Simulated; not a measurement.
Records of electronic-structure calculations.

Gaps and forces of glassy 77ZrO2-23SiO2 (mol %) (90 atoms) up the ladder of functionals. The cell holds 90 atoms: 23 Zr, 7 Si and 60 O. Its edges and angles: a = 10.551 Å, b = 10.551 Å, c = 10.551 Å, α = 90.0°, β = 90.0°, γ = 90.0°. 90 atoms (23 Zr, 7 Si, 60 O) placed at random at 4.39 g/cm^3, melted at 4000 K for 10 ps at fixed volume with the Morse and Coulomb pair potential with partial charges (Pedone, Malavasi, Menziani, Cormack and Segre, J. Phys. Chem. B 110, 11780 (2006)). Quenched from 1800 K to 300 K at 50 K/ps and fixed volume, held 10 ps at zero pressure, then minimised at fixed cell. The calculation used Kohn-Sham DFT, PBE, PAW (set soft_2), plane waves (and 6 further levels or steps), with cutoff 420 eV, 1×1×1 k-mesh, fixed occupations, threads 4, repeats 1×1×1, PAW set soft 2 in one of its runs. The free energy per atom is -1498.3820 eV/atom and the pressure is 1.975 GPa. The r.m.s. force component is 0.759 eV/Å and the spacing of highest filled and lowest empty level is 3.197 eV. The wall time of the 7 DFT runs is 13 min. It took 8 runs, 13 min in all on 4 threads of Intel Xeon Platinum 8488C (Sapphire Rapids), shared host (the runs of this entry). In order of size, the gap is 3.14 eV (LDA), 3.17 eV (PBEsol), 3.20 eV (PBE), 3.62 eV (r2SCAN), 4.71 eV (HSE06), 5.03 eV (B3LYP) and 5.49 eV (PBE0). Among the changes of functional, dispersion, potentials or spin set against this reference, functional B3LYP moves the forces most, by 139 meV/Å r.m.s. (18 %). One k-point samples the zone, so gaps and level spacings can miss the band edges. Between filled and empty levels lie 3.20 eV (at Γ alone); a semilocal functional tends to put such gaps too low. In a disordered cell it changes from sample to sample, and tail or defect levels can set it. Only the Γ point is sampled, in a cell whose shortest periodic width is 11 Å.

[Hosts, paths, dates, database ids (printed as entryN), source tags and the programs' standing remarks are cut or masked in the printed files.]
